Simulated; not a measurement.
Entries from a set of simulations; values are calculated unless marked as measured.

Lattice dynamics of YbC2 (I4/mmm). The structure is tetragonal, space group I4/mmm (No. 139). Conventional cell: a = 3.608 Å, b = 3.608 Å, c = 6.107 Å, α = 90.00°, β = 90.00°, γ = 90.00°. Nearest to Yb lie 10 C at 2.41 to 2.63 Å. Nearest to C lie 1 C at 1.28 Å and 5 Yb at 2.41 to 2.63 Å. Farther neighbours are not listed. The calculation used DFT PBEsol, scalar-relativistic, plane waves, PAW, with cutoff 420 eV, 16×16×16 k-mesh, 4×4×4 q-mesh, Methfessel-Paxton occupations, smearing width 0.2 eV in one of its runs. The space group after relaxation (within 0.01 Å) is I4/mmm and the volume per atom is 13.3 Å³. The electronic character is no gap on this mesh and the highest optical mode at the zone centre (no LO-TO term) is 1705 cm⁻¹. The lowest optical zone-centre mode is 277 cm⁻¹, the lowest mode on the q mesh (acoustic modes at Γ apart) is 32.8 cm⁻¹ and the highest frequency on the path or at a solved wavevector is 1705 cm⁻¹. The zero-point energy per atom is 76.4 meV. The heat capacity at 300 K is 19.3 J/(mol atoms K) and the vibrational entropy at 300 K is 23.9 J/(mol atoms K). The Debye temperature (second moment) is 1155 K. The imaginary modes on the 4×4×4 q mesh are none. It took 5 runs, 17 min in all on 8 threads of Intel Xeon Platinum 8375C at 2.90GHz (Ice Lake), shared host (the runs of this entry). The structure is a minimum as far as tested: no mode is imaginary at the 13 irreducible wavevectors of the 4×4×4 mesh, and the softest away from the acoustic zeros lies at 33 cm⁻¹. The optical modes at Γ span 277 to 1705 cm⁻¹. The program's warnings: eigensolver not converged and phonon interpolation lacks quadrupole term. With no gap, or one that is small against the smearing, the frequencies hang on the k mesh and the smearing, most of all near Kohn anomalies. The phonon runs are without spin polarisation, although Yb often carries a moment. The 4f shell is treated without a U, so valence and screening may be off. Spin-orbit coupling is left out, which can matter for the heavy elements here. A phonon run warned that its eigensolver left some bands unconverged in a pass. These are harmonic frequencies at zero temperature: anharmonic shifts, linewidths and thermal expansion are left out.

```
Yb C
1.0
    -1.80412    1.80412    3.05370
     1.80412   -1.80412    3.05370
     1.80412    1.80412   -3.05370
Yb C
1 2
Direct
  0.00000 0.00000 0.00000
  0.60509 0.60509 0.00000
  0.39491 0.39491 0.00000
```

[Logs are printed without paths, hosts, clocks, repeated set-up lines and the standing remarks that a program may print on its own settings, such as how far it seeks lower states.]

[Hosts, paths, dates, database ids (printed as entryN), source tags and the programs' standing remarks are cut or masked in the printed files.]
